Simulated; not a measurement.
# Ca_Al in AlN (P6_3mc), charge +1

How does the lattice of AlN (P6_3mc) respond to Ca_Al at charge +1, and which states lie at the filling edge? The model is a cell of 72 host atoms with 1 Al taken out and 1 Ca put in.

Program: an electronic-structure code. Level of theory: plane-wave PAW DFT, r2SCAN; relaxation and single points of a defect supercell at fixed charge in a uniform background. Results are calculated unless marked as measured.

## 1. Set-up

The cell holds 72 atoms: 35 Al, 36 N and 1 Ca. Its edges and angles: a = 9.320 Å, b = 9.320 Å, c = 9.956 Å, α = 90.0°, β = 90.0°, γ = 120.0°. It derives from AlN (space group P6_3mc). Nearest the centre at fractional (0.444, 0.556, 0.500): Ca34 at 0.00 Å, N11 at 1.89 Å, N43 at 1.89 Å, N35 at 1.89 Å, N40 at 1.90 Å, Al9 at 3.07 Å, Al13 at 3.07 Å, Al41 at 3.07 Å. The cell carries charge +1.

Coordinates:

```xyz
72
Lattice="9.3196 0.0000 0.0000 -4.6598 8.0710 0.0000 0.0000 0.0000 9.9565" Properties=species:S:1:pos:R:3 pbc="T T T"
Al    1.5533    0.8968    2.4852
Al    0.0000    1.7936    4.9743
N     1.5533    0.8968    4.3848
N     0.0000    1.7936    1.8957
Al    1.5533    0.8968    7.4634
Al    0.0000    1.7936    9.9525
N     1.5533    0.8968    9.3631
N     0.0000    1.7936    6.8739
Al    0.0000    3.5871    2.4852
Al   -1.5533    4.4839    4.9743
N     0.0000    3.5871    4.3848
N    -1.5533    4.4839    1.8957
Al    0.0000    3.5871    7.4634
Al   -1.5533    4.4839    9.9525
N     0.0000    3.5871    9.3631
N    -1.5533    4.4839    6.8739
Al   -1.5533    6.2774    2.4852
Al   -3.1065    7.1742    4.9743
N    -1.5533    6.2774    4.3848
N    -3.1065    7.1742    1.8957
Al   -1.5533    6.2774    7.4634
Al   -3.1065    7.1742    9.9525
N    -1.5533    6.2774    9.3631
N    -3.1065    7.1742    6.8739
Al    4.6598    0.8968    2.4852
Al    3.1065    1.7936    4.9743
N     4.6598    0.8968    4.3848
N     3.1065    1.7936    1.8957
Al    4.6598    0.8968    7.4634
Al    3.1065    1.7936    9.9525
N     4.6598    0.8968    9.3631
N     3.1065    1.7936    6.8739
Al    3.1065    3.5871    2.4852
Ca    1.5533    4.4839    4.9743
N     3.1065    3.5871    4.3848
N     1.5533    4.4839    1.8957
Al    3.1065    3.5871    7.4634
Al    1.5533    4.4839    9.9525
N     3.1065    3.5871    9.3631
N     1.5533    4.4839    6.8739
Al    1.5533    6.2774    2.4852
Al    0.0000    7.1742    4.9743
N     1.5533    6.2774    4.3848
N     0.0000    7.1742    1.8957
Al    1.5533    6.2774    7.4634
Al    0.0000    7.1742    9.9525
N     1.5533    6.2774    9.3631
N     0.0000    7.1742    6.8739
Al    7.7663    0.8968    2.4852
Al    6.2130    1.7936    4.9743
N     7.7663    0.8968    4.3848
N     6.2130    1.7936    1.8957
Al    7.7663    0.8968    7.4634
Al    6.2130    1.7936    9.9525
N     7.7663    0.8968    9.3631
N     6.2130    1.7936    6.8739
Al    6.2130    3.5871    2.4852
Al    4.6598    4.4839    4.9743
N     6.2130    3.5871    4.3848
N     4.6598    4.4839    1.8957
Al    6.2130    3.5871    7.4634
Al    4.6598    4.4839    9.9525
N     6.2130    3.5871    9.3631
N     4.6598    4.4839    6.8739
Al    4.6598    6.2774    2.4852
Al    3.1065    7.1742    4.9743
N     4.6598    6.2774    4.3848
N     3.1065    7.1742    1.8957
Al    4.6598    6.2774    7.4634
Al    3.1065    7.1742    9.9525
N     4.6598    6.2774    9.3631
N     3.1065    7.1742    6.8739
```

The host's dielectric constants go in as inputs: (4.49, 4.49, 4.72) for the electrons alone, (8.15, 8.15, 9.65) with the ions, computed on the host (DFPT, PBEsol, on the r2SCAN cell), and a cell off the functional's own equilibrium shifts the ionic part.

The cell's shortest repeat is 9.3 Å.

The total moment is held at 2 μB.

## 2. Relaxing the atoms, r2SCAN

Each atom starts 0.05 Å or so off its site in a random direction: a symmetric start keeps its symmetry, and would miss off-centre moves and Jahn–Teller distortions. Forces are taken at one point at (¼, ¼, ¼). The cell holds 1 electron fewer than the neutral one, with a uniform background that keeps it neutral on the whole. The moment is locked at 2 μB to get this spin state; other moments, where tried, are runs of their own.

qp1_M2.relax/input.yaml reads:

```yaml
crystal:
  lattice:
    - [3.10652185, 3.0e-08, 0.0]
    - [-1.55326095, 2.69032682, 0.0]
    - [0.0, 0.0, 4.97823886]
  atoms:
    - { symbol: Al, position: [0.66666667, 0.33333333, 0.49920333] }
    - { symbol: Al, position: [0.33333333, 0.66666667, 0.99920333] }
    - { symbol: "N", position: [0.66666667, 0.33333333, 0.88079667] }
    - { symbol: "N", position: [0.33333333, 0.66666667, 0.38079667] }
  supercell: [3, 3, 2]
  defects: [{ substitution: { at: 33, symbol: Ca } }]
total_charge: 1
basis:
  ecutwfc: 500
  xc_grid: 2
hamiltonian:
  xc: r2scan
  pseudopotentials: { kind: paw, paw: { folder: soft_1 } }
kpoints:
  mp_grid: { grid: [1, 1, 1], shift: [0.25, 0.25, 0.25] }
magnetization:
  spin_polarized: true
  initial_magnetization: 2
  spin_locking: { lock_magnetization: hard }
scf:
  occupations: { method: fixed }
  max_iter: 80
output:
  forces: true
  charged_corrections: { epsilon: [4.49, 4.49, 4.72], static_epsilon: [8.15, 8.15, 9.65] }
relax:
  f_tol: 0.02
  max_steps: 80
  random_displacement: { amplitude: 0.05, seed: 9863 }
checkpoint:
  write: "../qp1_M2.relax.run"
  compress: false
  write_wavefunctions: true
  write_every: 100000
```

On the command line:

```
dft run input.yaml --threads 4 --pin off --max-ram 7536MiB --backend cpu --events-out ev --progress --plain --runs-dir out
```

Numbers of over 12 decimals in the logs are rounded to 6 here.

Log:

```text
[... repeated set-up lines and file paths are left out, and long positions are rounded to six places ...]
Warning: This run holds its total moment fixed (magnetization.spin_locking.lock_magnetization: hard) and mixes its density by anderson or broyden (scf.mixing.algorithm, typed or taken by auto). [...]
Engine: dft, x86_64-unknown-linux-gnu
Pseudopotentials: kind: paw
Pseudopotential: Al, paw, valence charge 3, recommended cutoff 500 eV (meta_gga), soft_1/Al.paw
Pseudopotential: N, paw, valence charge 5, recommended cutoff 500 eV (meta_gga), soft_1/N.paw
Pseudopotential: Ca, paw, valence charge 10, recommended cutoff 500 eV (meta_gga), soft_1/Ca.paw
Functional definition: r2SCAN
  parameter k0 = 0.174
  parameter k1 = 0.065
  parameter a1 = 4.9479
  exchange = r2scan_x(k0 = k0, k1 = k1, a1 = a1)
  correlation = r2scan_c
Crystal: 72 atoms, lattice volume = 748.907 Å³
Basis set: ecut = 500 eV, 18913 PW (Γ), exchange–correlation on 144×144×150 points (8 copies of the dense FFT grid, shifted against one another)
Bands: 220, of which v1, the nominal top of the filled ones, is band 147 counted from 1 (146 counted from 0)
Symmetry: 1 space group operations
k-points: 1
Non-local potential: Al, projectors of the file, l = 0: 2, l = 1: 2, l = 2: 1
Non-local potential: N, projectors of the file, l = 0: 2, l = 1: 2, l = 2: 1
Non-local potential: Ca, projectors of the file, l = 0: 3, l = 1: 2, l = 2: 2
PAW form: soft (Blöchl's): semilocal exchange-correlation on the pseudo side does not see the compensation charge
PAW frozen core: Al, regenerated for the run's functional (the file was generated under x = pbe(κ = 0.804, μ = 0.219515), c = pbe(β = 0.066725))
PAW frozen core: N, regenerated for the run's functional (the file was generated under x = pbe(κ = 0.804, μ = 0.219515), c = pbe(β = 0.066725))
PAW frozen core: Ca, regenerated for the run's functional (the file was generated under x = pbe(κ = 0.804, μ = 0.219515), c = pbe(β = 0.066725))
PAW one-centre angular grid: Al, 302 points (default); XC on 160 Gauss nodes
PAW one-centre angular grid: N, 302 points (default); XC on 160 Gauss nodes
PAW one-centre angular grid: Ca, 302 points (default); XC on 160 Gauss nodes
Initial density: superposition of atomic densities (chi_scale 0.1, normalization cell, long waves kept (reshape's long-wave potential 0.30 eV rms))
Starting moments: Σ|m| = 2 μB on 72 of 72 sites
Initial wavefunctions: pseudopotential atomic-orbital guess
Functional: x = r2scan, c = r2scan; τ floored in thin density (d = 2e-4 eV/Å³)
SCF iter   1: F=—  HF=-34751.168825 eV  |F-HF|=—  |Δ(HF+E_count)|=         —  Δρ=6.98e-2 (↑6.98e-2 ↓6.81e-2)  dr2=2.02e2  dr2_τ=4.93e0  dr2_m=1.69e-1  M=2.000 μB ∫|m|=2.009 μB  β_m=1.20  ethr=3.10e-3  ⟨swp⟩=7.0  Hψ=1448  notcnv=0  defer=140
preconditioner: auto → Resta (q_TF=auto, 2.335 Å⁻¹)  ε∞=3.4  [insulator: Δε(μ)=0.053 eV  Ē_g=14.952 eV  n_scr=156 (ndim 8)  ℏωp=22.9 eV  f_vac=0.000  ε∞_Penn≈3.4]
spin=Collinear: Resta preconditioning applied to the charge; magnetization (m = ρ↑ − ρ↓) channel mixes plain (no charge-response kernel on spin).
SCF iter   2: F=—  HF=-34710.260271 eV  |F-HF|=—  |Δ(HF+E_count)|=    4.09e1  Δρ=3.67e-2 (↑3.67e-2 ↓3.63e-2)  dr2=6.09e1  dr2_τ=3.77e-1  dr2_m=3.66e-2  M=2.000 μB ∫|m|=2.216 μB  β_m=1.20  ethr=3.10e-3  ⟨swp⟩=4.0  Hψ=1015  notcnv=0  defer=142  κ⁻¹=1.0e0(r=1)
SCF iter   3: F=—  HF=-34703.689949 eV  |F-HF|=—  |Δ(HF+E_count)|=    6.57e0  Δρ=2.58e-2 (↑1.79e-2 ↓2.58e-2)  dr2=1.01e1  dr2_τ=1.71e-1  dr2_m=6.11e-1  M=2.000 μB ∫|m|=2.539 μB  β_m=1.20  ethr=3.10e-3  ⟨swp⟩=3.0  Hψ=918  notcnv=0  defer=142  κ⁻¹=1.2e-1(r=2)
SCF iter   4: F=—  HF=-34704.001427 eV  |F-HF|=—  |Δ(HF+E_count)|=   3.11e-1  Δρ=1.71e-2 (↑1.47e-2 ↓1.71e-2)  dr2=5.63e0  dr2_τ=5.26e-2  dr2_m=6.22e-2  M=2.000 μB ∫|m|=2.368 μB  β_m=1.20  ethr=3.10e-3  ⟨swp⟩=2.0  Hψ=683  notcnv=0  defer=139  κ⁻¹=9.8e-3(r=3)
SCF iter   5: F=—  HF=-34704.040454 eV  |F-HF|=—  |Δ(HF+E_count)|=   3.90e-2  Δρ=7.63e-3 (↑7.45e-3 ↓7.63e-3)  dr2=9.08e-1  dr2_τ=2.10e-2  dr2_m=2.76e-2  M=2.000 μB ∫|m|=2.291 μB  β_m=1.20  ethr=1.92e-3  ⟨swp⟩=2.0  Hψ=607  notcnv=0  defer=141  κ⁻¹=3.1e-3(r=4)
SCF iter   6: F=—  HF=-34704.214473 eV  |F-HF|=—  |Δ(HF+E_count)|=   1.74e-1  Δρ=9.56e-3 (↑3.81e-3 ↓9.56e-3)  dr2=1.33e0  dr2_τ=1.90e-2  dr2_m=1.24e-1  M=2.000 μB ∫|m|=2.297 μB  β_m=1.20  ethr=3.09e-4  ⟨swp⟩=3.0  Hψ=497  notcnv=0  defer=142  κ⁻¹=1.8e-3(r=5)
SCF iter   7: F=—  HF=-34704.220739 eV  |F-HF|=—  |Δ(HF+E_count)|=   6.27e-3  Δρ=9.79e-3 (↑3.75e-3 ↓9.79e-3)  dr2=1.44e0  dr2_τ=1.95e-2  dr2_m=1.27e-1  M=2.000 μB ∫|m|=2.296 μB  β_m=1.20  ethr=3.09e-4  ⟨swp⟩=1.0  Hψ=303  notcnv=0  defer=142  κ⁻¹=1.9e-5(r=6)
SCF iter   8: F=—  HF=-34704.234339 eV  |F-HF|=—  |Δ(HF+E_count)|=   1.36e-2  Δρ=1.15e-2 (↑3.71e-3 ↓1.15e-2)  dr2=1.94e0  dr2_τ=2.76e-2  dr2_m=1.86e-1  M=2.000 μB ∫|m|=2.310 μB  β_m=1.20  ethr=3.09e-4  ⟨swp⟩=1.5  Hψ=304  notcnv=0  defer=141  κ⁻¹=1.8e-5(r=7)
SCF iter   9: F=—  HF=-34704.248737 eV  |F-HF|=—  |Δ(HF+E_count)|=   1.44e-2  Δρ=7.00e-3 (↑1.66e-3 ↓7.00e-3)  dr2=6.73e-1  dr2_τ=1.28e-2  dr2_m=8.30e-2  M=2.000 μB ∫|m|=2.268 μB  β_m=1.20  ethr=3.09e-4  ⟨swp⟩=4.5  Hψ=610  notcnv=0  defer=142  κ⁻¹=8.6e-6(r=8)
SCF iter  10: F=—  HF=-34704.243392 eV  |F-HF|=—  |Δ(HF+E_count)|=   5.35e-3  Δρ=6.02e-3 (↑9.31e-4 ↓6.02e-3)  dr2=4.96e-1  dr2_τ=8.55e-3  dr2_m=6.31e-2  M=2.000 μB ∫|m|=2.259 μB  β_m=1.20  ethr=2.29e-4  ⟨swp⟩=2.0  Hψ=463  notcnv=0  defer=141  κ⁻¹=1.4e-5(r=8)
SCF iter  11: F=—  HF=-34704.224307 eV  |F-HF|=—  |Δ(HF+E_count)|=   1.91e-2  Δρ=1.62e-3 (↑5.37e-4 ↓1.62e-3)  dr2=3.24e-2  dr2_τ=6.71e-4  dr2_m=4.57e-3  M=2.000 μB ∫|m|=2.243 μB  β_m=1.20  ethr=1.69e-4  ⟨swp⟩=3.0  Hψ=598  notcnv=0  defer=142  κ⁻¹=9.1e-5(r=8)
SCF iter  12: F=—  HF=-34704.224223 eV  |F-HF|=—  |Δ(HF+E_count)|=   8.35e-5  Δρ=9.05e-4 (↑4.25e-4 ↓9.05e-4)  dr2=1.07e-2  dr2_τ=1.84e-4  dr2_m=1.08e-3  M=2.000 μB ∫|m|=2.245 μB  β_m=1.20  ethr=1.10e-5  ⟨swp⟩=3.5  Hψ=568  notcnv=0  defer=142  κ⁻¹=6.2e-5(r=8)
SCF iter  13: F=—  HF=-34704.224459 eV  |F-HF|=—  |Δ(HF+E_count)|=   2.35e-4  Δρ=3.69e-4 (↑2.74e-4 ↓3.69e-4)  dr2=1.82e-3  dr2_τ=4.65e-5  dr2_m=1.39e-4  M=2.000 μB ∫|m|=2.247 μB  β_m=1.20  ethr=3.65e-6  ⟨swp⟩=2.0  Hψ=599  notcnv=0  defer=142  κ⁻¹=6.5e-5(r=8)
SCF iter  14: F=—  HF=-34704.224233 eV  |F-HF|=—  |Δ(HF+E_count)|=   2.26e-4  Δρ=3.75e-4 (↑1.88e-4 ↓3.75e-4)  dr2=1.76e-3  dr2_τ=3.11e-5  dr2_m=1.83e-4  M=2.000 μB ∫|m|=2.247 μB  β_m=1.20  ethr=6.20e-7  ⟨swp⟩=2.0  Hψ=621  notcnv=0  defer=142  κ⁻¹=3.0e-5(r=8)
[...]
SCF iter   5: F=—  HF=-34710.360813 eV  |F-HF|=—  |Δ(HF+E_count)|=   5.60e-6  Δρ=6.51e-5 (↑4.00e-5 ↓6.51e-5)  dr2=7.47e-5  dr2_τ=9.97e-7  dr2_m=4.68e-6  M=2.000 μB ∫|m|=2.252 μB  β_m=1.20  ethr=6.16e-8  ⟨swp⟩=2.0  Hψ=552  notcnv=0  defer=133  κ⁻¹=4.6e-3(r=4)
SCF iter   6: F=—  HF=-34710.360280 eV  |F-HF|=—  |Δ(HF+E_count)|=   5.33e-4  Δρ=2.77e-5 (↑1.65e-5 ↓2.77e-5)  dr2=1.11e-5  dr2_τ=2.38e-7  dr2_m=1.18e-6  M=2.000 μB ∫|m|=2.252 μB  β_m=1.20  ethr=2.54e-8  ⟨swp⟩=2.0  Hψ=599  notcnv=0  defer=133  κ⁻¹=1.1e-3(r=5)
SCF iter   7: F=—  HF=-34710.360281 eV  |F-HF|=—  |Δ(HF+E_count)|=   1.07e-6  Δρ=2.06e-5 (↑1.05e-5 ↓2.06e-5)  dr2=6.93e-6  dr2_τ=1.16e-7  dr2_m=5.71e-7  M=2.000 μB ∫|m|=2.252 μB  β_m=1.20  ethr=3.77e-9  ⟨swp⟩=2.0  Hψ=417  notcnv=0  defer=133  κ⁻¹=9.0e-4(r=6)
SCF iter   8: F=—  HF=-34710.360281 eV  |F-HF|=—  |Δ(HF+E_count)|=   2.73e-7  Δρ=6.93e-6 (↑4.84e-6 ↓6.93e-6)  dr2=7.57e-7  dr2_τ=1.73e-8  dr2_m=6.91e-8  M=2.000 μB ∫|m|=2.252 μB  β_m=1.20  ethr=2.36e-9  ⟨swp⟩=2.0  Hψ=598  notcnv=0  defer=133  κ⁻¹=2.5e-4(r=7)
SCF iter   9: F=—  HF=-34710.360281 eV  |F-HF|=—  |Δ(HF+E_count)|=   9.52e-8  Δρ=3.78e-6 (↑3.64e-6 ↓3.78e-6)  dr2=3.03e-7  dr2_τ=4.19e-9  dr2_m=5.88e-9  M=2.000 μB ∫|m|=2.252 μB  β_m=1.20  ethr=2.57e-10  ⟨swp⟩=2.0  Hψ=544  notcnv=0  defer=133  κ⁻¹=5.3e-5(r=8)
SCF iter  10: F=-34710.360281 eV  HF=-34710.360281 eV  |F-HF|=8.48e-9  |Δ(HF+E_count)|=   6.77e-8  Δρ=1.32e-6 (↑1.14e-6 ↓1.32e-6)  dr2=2.47e-8  dr2_τ=4.54e-10  dr2_m=8.53e-10  M=2.000 μB ∫|m|=2.252 μB  ethr=3.40e-11  ⟨swp⟩=2.0  Hψ=1055  notcnv=0
SCF 12 converged in 10 iterations: F = -34710.360281 eV  dr2 = 2.47e-8
relax step  12: F+E_penalty+E_count = -34710.36028131 eV  Δ(F+E_penalty+E_count) = -1.930e-4 eV  max|allowed force component| = 1.784e-2 eV/Å  Δτ_max = 0.0061 Å  (10 SCF iters, accepted)
NSCF: frozen V_eff on 1 k-points
the band table was solved once a step of the walk had ended and its energy, with any forces and stress, was formed, with the checks that follow a solve (2355 applications of the Hamiltonian). They found nothing against the state; [...]
iter 1 solved again at ethr=8.39e-12 eV; its pass at ethr=3.10e-3 eV (dr2=2.47e-8 eV) is discarded
SCF iter   1: F=—  HF=-34710.360281 eV  |F-HF|=—  |Δ(HF+E_count)|=         —  Δρ=1.32e-6 (↑1.14e-6 ↓1.32e-6)  dr2=2.47e-8  dr2_τ=4.54e-10  dr2_m=8.52e-10  M=2.000 μB ∫|m|=2.252 μB  β_m=1.20  ethr=8.39e-12  ⟨swp⟩=1.0  Hψ=1220  notcnv=0
SCF iter   2: F=-34710.360281 eV  HF=-34710.360281 eV  |F-HF|=3.06e-9  |Δ(HF+E_count)|=   6.77e-9  Δρ=1.06e-6 (↑8.43e-7 ↓1.06e-6)  dr2=1.71e-8  dr2_τ=2.09e-10  dr2_m=4.39e-10  M=2.000 μB ∫|m|=2.252 μB  ethr=8.39e-12  ⟨swp⟩=2.0  Hψ=742  notcnv=0
SCF 13 converged in 2 iterations: F = -34710.360281 eV  dr2 = 1.71e-8
NSCF: frozen V_eff on 1 k-points
the band table was solved once a step of the walk had ended and its energy, with any forces and stress, was formed, with the checks that follow a solve (1552 applications of the Hamiltonian). They found nothing against the state; [...]
SCF converged after 2 iterations
Stability not checked: this state was not tested for a lower state beside it, because the mixer in use, unlike msr1, does not test its closes by its own steps (another_mixer; see scf.mixing.algorithm and scf.lower_state_search)
Magnetization: 2.0000 μB (148.0000 up, 146.0000 down)
Absolute magnetization: 2.2562 μB (∫|ρ↑−ρ↓|, with the PAW one-centre terms)
Spin contamination: 0.0128 ħ² per cell (⟨S²⟩ above its minimum at these occupations)
Per-site moments (μB) at R_I (Å): [(-1.692540570360106e-6, 0.774086), (-3.6031843767972356e-5, 0.768942), (0.00767658, 0.775116), [... 69 left out ...]
Free energy (F): -34710.360281 eV
Harris-Foulkes:  -34710.360281 eV  (|F-HF|=3.06e-9)
Internal energy: -34710.360281 eV  (E = F + TS)
E sigma→0 (E₀):  -34710.360281 eV
Fermi energy:    7.114915 (↑ 6.993997, ↓ 7.114915) eV
--- Per-component energies (eV) ---
  E_band       = 302.937278
  E_kinetic    = 5908.291027
  E_local      = -8283.464859  (includes V_loc(G=0)·N_el)
  E_nonlocal   = 1655.109979
  E_hartree    = 3062.056227
  E_xc         = -3552.231280
  E_vxc        = -4383.000132  (∫ρ·V_xc dr)
  E_paw        = -22176.529565  (= ΣΔE_a)
  E_vpaw       = -953.354834  (= ΣTr[D̂ρ^β])
  E_aug_tail   = 0.000305  (compensation charges beyond the density's cutoff)
  E_vtau       = 235.243463  (kinetic-family band-sum trace: ∫τ·v_τ [+ j·A + Jᵃ·Aᵃ] dr)
  E_ewald      = -11320.203334
  E_core_change = -3.388782  (= ΣΔE_core)
  E_smearing   = -0.000000  (= −TS)
  E_closure    = 0.000000  (closes the sum)
  E_deformation_potential = 17.488288  (in the stress; not in F)
  Σ components = -34710.360281   (vs F -34710.360281, Δ=0.00e0)
--- Forces (eV/Å), atoms counted from 1 ---
  atom   1  Al     0.00100384     0.00063893     0.00064459
  atom   2  Al     0.00222832    -0.01124984     0.00409074
  [... 6 atoms left out ...]
  atom   9  Al    -0.00183683    -0.00111369    -0.01217943
  [... 1 atom left out ...]
  atom  11  N     -0.00277463    -0.00560425    -0.00877282
  [... 1 atom left out ...]
  atom  13  Al     0.00772733     0.00534347     0.01020468
  [... 20 atoms left out ...]
  atom  34  Ca     0.00266466     0.00149317     0.01268890
  atom  35  N      0.00279699    -0.00222091    -0.00794353
  [... 1 atom left out ...]
  atom  37  Al    -0.00710502     0.00775138     0.00508392
  [... 2 atoms left out ...]
  atom  40  N      0.00343306    -0.00085215    -0.01273222
  atom  41  Al     0.00147135     0.00335867    -0.00464597
  [... 1 atom left out ...]
  atom  43  N      0.00286550     0.00192895    -0.00612561
  [... 1 atom left out ...]
  atom  45  Al     0.00186001    -0.01061534     0.00871132
  [... 27 atoms left out ...]
  max |Σ_I F_I| component: 5.26e-2 eV/Å
--- Charged-cell corrections in eV (Makov–Payne, q = +1.000 e, ε = [8.150, 8.150, 9.650]) ---
  F (periodic)     = -34710.360281  (uncorrected; the corrections below are reported, never added to it)
  E_corr1          = +0.262777  (monopole, q²α_M/2ε̄L, of the cell on which ε is isotropic)
  F Makov-Payne    = -34710.097504  (F + E_corr1; no measured alignment; for a localised charge, not one spread in a band: unchecked)
  no potential alignment in this run, which stands beside a crystal: run the host's input off dft write-host-input, and read the two finished runs by dft place-levels (neither reads a slab, a wire or a sheet, whose cell leaves a vacuum)
--- Band table (eV) ---
  k-point 0 ↑: bands = ["-32.4252", "-13.0090", "-12.9916", "-12.8159", [... 212 left out ...] "17.9631", "17.9946", "18.0435", "18.1786"]
  k-point 0 ↓: bands = ["-32.3300", "-12.8638", "-12.8532", "-12.7100", [... 212 left out ...] "17.9901", "18.0299", "18.0891", "18.2244"]
--- Relaxed structure (12 steps of the walk, 10 accepted, 0 SCFs on fresh bases) ---
  F+E_penalty+E_count = -34710.36028131 eV   max|allowed force component| = 1.784e-2 eV/Å
  atoms:
    - { symbol: Al, position: [0.222207, 0.111166, 0.249296] }
    - { symbol: Al, position: [0.106042, 0.215524, 0.503335] }
    [... 6 atoms left out ...]
    - { symbol: Al, position: [0.214099, 0.440723, 0.241156] }
    [... 1 atom left out ...]
    - { symbol: N, position: [0.181500, 0.425081, 0.429556] }
    [... 1 atom left out ...]
    - { symbol: Al, position: [0.221328, 0.444334, 0.756711] }
    [... 20 atoms left out ...]
    - { symbol: Ca, position: [0.444712, 0.556361, 0.489464] }
    - { symbol: N, position: [0.575033, 0.425565, 0.430456] }
    [... 1 atom left out ...]
    - { symbol: Al, position: [0.555998, 0.444231, 0.756426] }
    [... 2 atoms left out ...]
    - { symbol: N, position: [0.444563, 0.555774, 0.713349] }
    - { symbol: Al, position: [0.559493, 0.786041, 0.240571] }
    [... 1 atom left out ...]
    - { symbol: N, position: [0.575835, 0.819729, 0.429355] }
    [... 1 atom left out ...]
    - { symbol: Al, position: [0.555963, 0.778937, 0.756751] }
    [... 27 atoms left out ...]
```

It took 7.9 min on 4 threads of Intel Xeon Platinum 8259CL at 2.50GHz (Skylake/Cascade Lake), shared host; peak memory 2.8 GiB; 30 min of CPU time.

Relaxation path:

| step | energy less that of the first step (eV) | largest force component (eV/Å) |
| --- | --- | --- |
| 1 | 0.0000 | 7.9515 |
| 2 | -4.6457 | 3.2168 |
| 3 | -6.0427 | 0.6314 |
| 4 | -6.0204 | 0.5830 |
| 5 | -6.0976 | 0.1211 |
| 6 | -6.1043 | 0.1094 |
| 7 | -6.1167 | 0.1377 |
| 8 | -6.1244 | 0.1078 |
| 9 | -6.1340 | 0.0661 |
| 10 | -6.1335 | 0.1001 |
| 11 | -6.1357 | 0.0223 |
| 12 | -6.1359 | 0.0178 |

Relaxation steps 4, 10 were tried and not accepted.

The atoms that moved most (Å, from the sites as typed, ahead of the random displacement, the mean shift of all atoms taken out):

| atom | dx | dy | dz | length |
| --- | --- | --- | --- | --- |
| N43 | -0.005 | 0.336 | -0.116 | 0.355 |
| N11 | -0.288 | -0.159 | -0.114 | 0.348 |
| N35 | 0.271 | -0.155 | -0.105 | 0.329 |
| N40 | 0.002 | -0.001 | 0.223 | 0.223 |
| Al41 | 0.000 | 0.064 | -0.096 | 0.115 |
| Al9 | -0.057 | -0.033 | -0.090 | 0.111 |
| Ca34 | 0.000 | 0.004 | -0.107 | 0.107 |
| Al33 | 0.057 | -0.032 | -0.077 | 0.101 |

The largest force component ends at 0.0178 eV/Å, within the tolerance of 0.02 eV/Å. The energy fell by 6.14 eV, counted from the randomly displaced start.

Neighbours of Ca34 at the end:

| atom | distance (Å) |
| --- | --- |
| N35 | 2.188 |
| N11 | 2.207 |
| N43 | 2.208 |
| N40 | 2.229 |
| N36 | 2.884 |
| Al33 | 3.084 |
| Al9 | 3.095 |
| Al41 | 3.095 |

[end of part 1 of 2]

[Logs are printed without paths, hosts, clocks, repeated set-up lines and the standing remarks that a program may print on its own settings, such as how far it seeks lower states.]

[Hosts, paths, dates, database ids (printed as entryN), source tags and the programs' standing remarks are cut or masked in the printed files.]

[A defect's name tells the site on which it was built; relaxed atoms can leave that site.]

[For some hosts the program warned that the k-mesh of the response run may be too coarse for force constants and the static dielectric constant; such warnings are not shown here.]
